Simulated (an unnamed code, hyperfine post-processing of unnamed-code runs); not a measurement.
# A contact shift by hand: 23Na in NaVGe2O6

A spin-polarised calculation (DFT, PBEsol+U, plane-wave PAW, default files (PAW set soft_2), collinear spin, scalar-relativistic; the unnamed code) with all V moments parallel (S = 1 each) puts a spin density ρ↑ − ρ↓ of 0.03832 e/Å³, counted along the moments, at one Na nucleus (3 V through links of 96 to 104° (6)). Take g = 2, spin-only moments and Θ = 0 K (a pure Curie law); γ/2π of 23Na is 11.2688 MHz/T.

**Task.** Find the contact field, the hyperfine constant and the contact shift at 340 K and 250 K, supposing that the crystal is a paramagnet with these local moments at both.

1. A spin density ρ_s carries a moment density μB ρ_s, and the contact field is B_c = (2μ₀/3) μB ρ_s. For 1 e/Å³ that is 7.769 T, so B_c = 0.2977 T.

2. With H = A S·I summed over the ions, A = γB_c/(2πS) = 11.2688 × 0.2977 / 1 = 3.35 MHz.

3. In a field B0 the paramagnet reaches only a fraction of saturation, M/M_sat = g μB (S + 1) B0 / [3 k_B (T − Θ)]. At 340 K this is 2.6342e-03 per tesla, or 0.619 % at 2.35 T.

4. The shift is that fraction of B_c over B0, so B0 drops out: δ = 0.2977 × 2.6342e-03 × 10⁶ = 784 ppm at 340 K.

5. At 250 K it scales by (340 − Θ)/(250 − Θ) = 1.360, to 1070 ppm.

6. The sign says that the spin at the nucleus is parallel to the V moments, as where half-filled orbitals delocalise onto the site. Over this level and the 1 other of the session's ladder with the same moment and an open gap (any hybrids aside), the field runs from 0.298 to 0.359 T. Orbital and pseudocontact parts are not included.

Cost of the run (unnamed code, SCF and fields at the nuclei, PBEsol+U, spin-polarised, NaVGe2O6, 20 atoms, k-mesh 4×4×4, cutoff 420 eV): 26 s of wall time on 8 threads of AMD EPYC 7B13 (Zen 3), shared host.

[Hosts, paths, dates, database ids (printed as entryN), source tags and the programs' standing remarks are cut or masked in the printed files.]
